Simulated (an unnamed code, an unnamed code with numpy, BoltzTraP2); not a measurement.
# SnBr2: deformation potentials from strained cells, part 2 of 2

Wanted: volume and shear deformation potentials of SnBr2, with elastic constants from the same runs. The cell was relaxed beforehand at this level; its volume lies 2.5 % under that of the starting entry.

unnamed code; DFT PBEsol, scalar-relativistic, plane waves, PAW.

So far. Step 5 (Strained cell: uniform, -0.5 %): The pressure is 0.15 GPa.

## (9) Strained cell: along z, -0.5 %

The opposite sign, so that central differences cancel the even orders.

The cell differs from the one that the last finished run ended in (c 6.566 → 6.501 Å).

Contents of input.yaml:

```yaml
crystal:
  lattice:
    - [4.2847755372, 0.0, 0.0]
    - [-2.1423877686, 3.7107244647, 0.0]
    - [0.0, 0.0, 6.5008754234]
  atoms:
    - { symbol: Sn, position: [0.0, 0.0, 0.5] }
    - { symbol: Br, position: [0.6666666667, 0.3333333333, 0.2457250818] }
    - { symbol: Br, position: [0.3333333333, 0.6666666667, 0.7542749182] }
kpoints:
  mp_grid: { grid: [6, 6, 4] }
hamiltonian:
  xc: pbesol
scf:
  occupations: { method: gaussian, width: 0.01 }
  n_extra_bands: 6
output:
  forces: true
  stress: true
  eigenvalues: true
  eigenstates: { kpoints: [[0.0, 0.0, 0.5], [0.333333333, 0.333333333, 0.5]] }
  write_potential: true
  volumetric_format: npy
relax:
  adjacent_minimum: "off"
  f_tol: 0.002
  max_steps: 30
```

On the command line:

```sh
$ dft run input.yaml --threads 2 --pin off --max-ram 5120MiB --backend cpu --events-out ev --progress --plain --runs-dir out
```

Numbers of over 12 decimals in the logs are rounded to 6 here.

The log of the run:

```text
[...]
Crystal: 3 atoms, lattice volume = 103.361 Å³
Basis set: ecut = 420 eV, 1995 PW (Γ), exchange–correlation on 60×60×90 points (8 copies of the dense FFT grid, shifted against one another)
Bands: 20, of which v1, the nominal top of the filled ones, is band 14 counted from 1 (13 counted from 0)
Symmetry: 12 space group operations
[...]
k-point 23: bands = [... 10 lower, 0.1985, 1.8662, 1.8662, 3.4916, 6.9397, 6.9397, 7.8094, 11.1796, ... 2 higher]
--- Relaxed structure (4 steps of the walk, 4 accepted, 0 SCFs on fresh bases) ---
  F+E_penalty+E_count = -11424.91970239 eV   max|allowed force component| = 6.987e-5 eV/Å
  atoms:
    - { symbol: Sn, position: [0, 0, 0.500000] }
    - { symbol: Br, position: [0.666667, 0.333333, 0.244511] }
    - { symbol: Br, position: [0.333333, 0.666667, 0.755489] }
[key lines of the parts left out:]
SCF converged after 2 iterations
Free energy (F): -11424.919702 eV
Fermi energy:    4.378540 eV
P = ⅓ Tr σ = 0.0192 GPa (0.192 kbar)
```

Run time: 5.6 s. Hardware: 2 threads of Arm Neoverse V2, shared host; peak memory 0.37 GiB; 11 s of CPU time.

From the run's Fermi level; bands 1 to 14 are filled. Levels at the listed points:

```
    k1      k2   k3  band 12 (eV)  band 13 (eV)  band 14 (eV)  band 15 (eV)  band 16 (eV)  band 17 (eV)
     0       0  0.5        -2.612        -2.612        -1.092        0.8869         2.502         2.502
0.3333  0.3333  0.5        -2.512        -2.512       -0.8869         2.561         2.561         3.431
```

## (10) Deformation potentials

Levels of different cells share no zero. Differences between bands need none; single edges are taken against the potential at the nuclei and a deep semicore band.

This step: DFT PBEsol, scalar-relativistic, plane waves, PAW (unnamed code with numpy post-processing).

This step gave:

| Quantity | Value |
| --- | --- |
| modulus for uniform scaling (Voigt) | 9.8 GPa |
| conduction volume potential | -0.986 eV, from the deepest semicore band |
| valence volume potential | -0.337 eV, from the deepest semicore band |
| longitudinal constants | 26.7, 26.7, 6.2 GPa, along x, y and z of the run's Cartesian frame, ions relaxed |
| effective acoustic potentials | 1.4, 1.2 eV, electrons and holes, as the scattering model takes them: the volume part, with a shear part where a uniaxial potential or b and d were obtained; below cubic symmetry the r.m.s. over the strain directions that were run, each counted once |
| bulk modulus | 5.7 GPa |
| volume deformation potential of the gap | -0.649 eV, dE_gap/dlnV |
| pressure coefficient of the gap | -273 meV/GPa |

Central differences at +-0.005; hydro per unit volume strain; mean over a degenerate set; potential at the nuclei: smooth potential under a Gaussian of 0.2 Å, mean over atoms; neither reference gives absolute potentials. Deformation, by row:

```
strain        band  point  kx (Å⁻¹)  ky (Å⁻¹)  kz (Å⁻¹)  dE/d(strain), from the electrostatic potential at the nuclei (eV)  the same from the deepest semicore band (eV)  lowest branch less the mean (eV)  highest branch less the mean (eV)
 hydro  conduction      A         0         0    -0.481                                                             -1.822                                        -0.986                                 -                                  -
 hydro     valence      H    -0.978         0    -0.481                                                             -1.173                                        -0.337                                 -                                  -
    xx  conduction      A         0         0    -0.481                                                             -2.949                                        -1.851                                 -                                  -
    xx     valence      H    -0.978         0    -0.481                                                             -0.746                                         0.352                                 -                                  -
    zz  conduction      A         0         0    -0.481                                                              0.412                                         0.688                                 -                                  -
    zz     valence      H    -0.978         0    -0.481                                                             -1.941                                        -1.665                                 -                                  -
```

One per cent more volume, by uniform scaling, moves the gap of 1.79 eV by -6 meV.

## (11) What came out

```yaml
modulus_for_uniform_scaling_voigt: 9.8 GPa
conduction_volume_potential: -0.986 eV, from the deepest semicore band
valence_volume_potential: -0.337 eV, from the deepest semicore band
longitudinal_constants: 26.7, 26.7, 6.2 GPa, along x, y and z of the run's Cartesian frame, ions relaxed
effective_acoustic_potentials: 1.4, 1.2 eV, electrons and holes, as the scattering model takes them: the volume part, with a shear part where a uniaxial potential or b and d were obtained; below cubic symmetry the r.m.s. over the strain directions that were run, each counted once
bulk_modulus: 5.7 GPa
volume_deformation_potential_of_the_gap: -0.649 eV, dE_gap/dlnV
pressure_coefficient_of_the_gap: -273 meV/GPa
```

The gap changes by -0.65 eV per unit of uniform volume strain, and by -273 meV per GPa of hydrostatic pressure. Uniform shrinking of the cell opens the gap. Pressure strains the axes unevenly, the soft one most, so the pressure coefficient follows from the strain along each axis and is not the volume potential over the bulk modulus. Differences between bands need no reference. Shifts of a single edge depend on the reference, and neither one used here is absolute. Spin–orbit coupling is left out, which can shift and split bands of the heavier elements. If the crystal is layered, the relaxed spacing and all that follows from it lack the dispersion forces that bind the layers. Below cubic symmetry pressure strains the axes unequally, so the pressure coefficient is built from the potentials along the axes and differs from −a/B.

[Launcher and loader lines and one remark on files are left out of these logs.]

[Logs are printed without paths, hosts, clocks, repeated set-up lines and the standing remarks that a program may print on its own settings, such as how far it seeks lower states.]

[Hosts, paths, dates, database ids (printed as entryN), source tags and the programs' standing remarks are cut or masked in the printed files.]
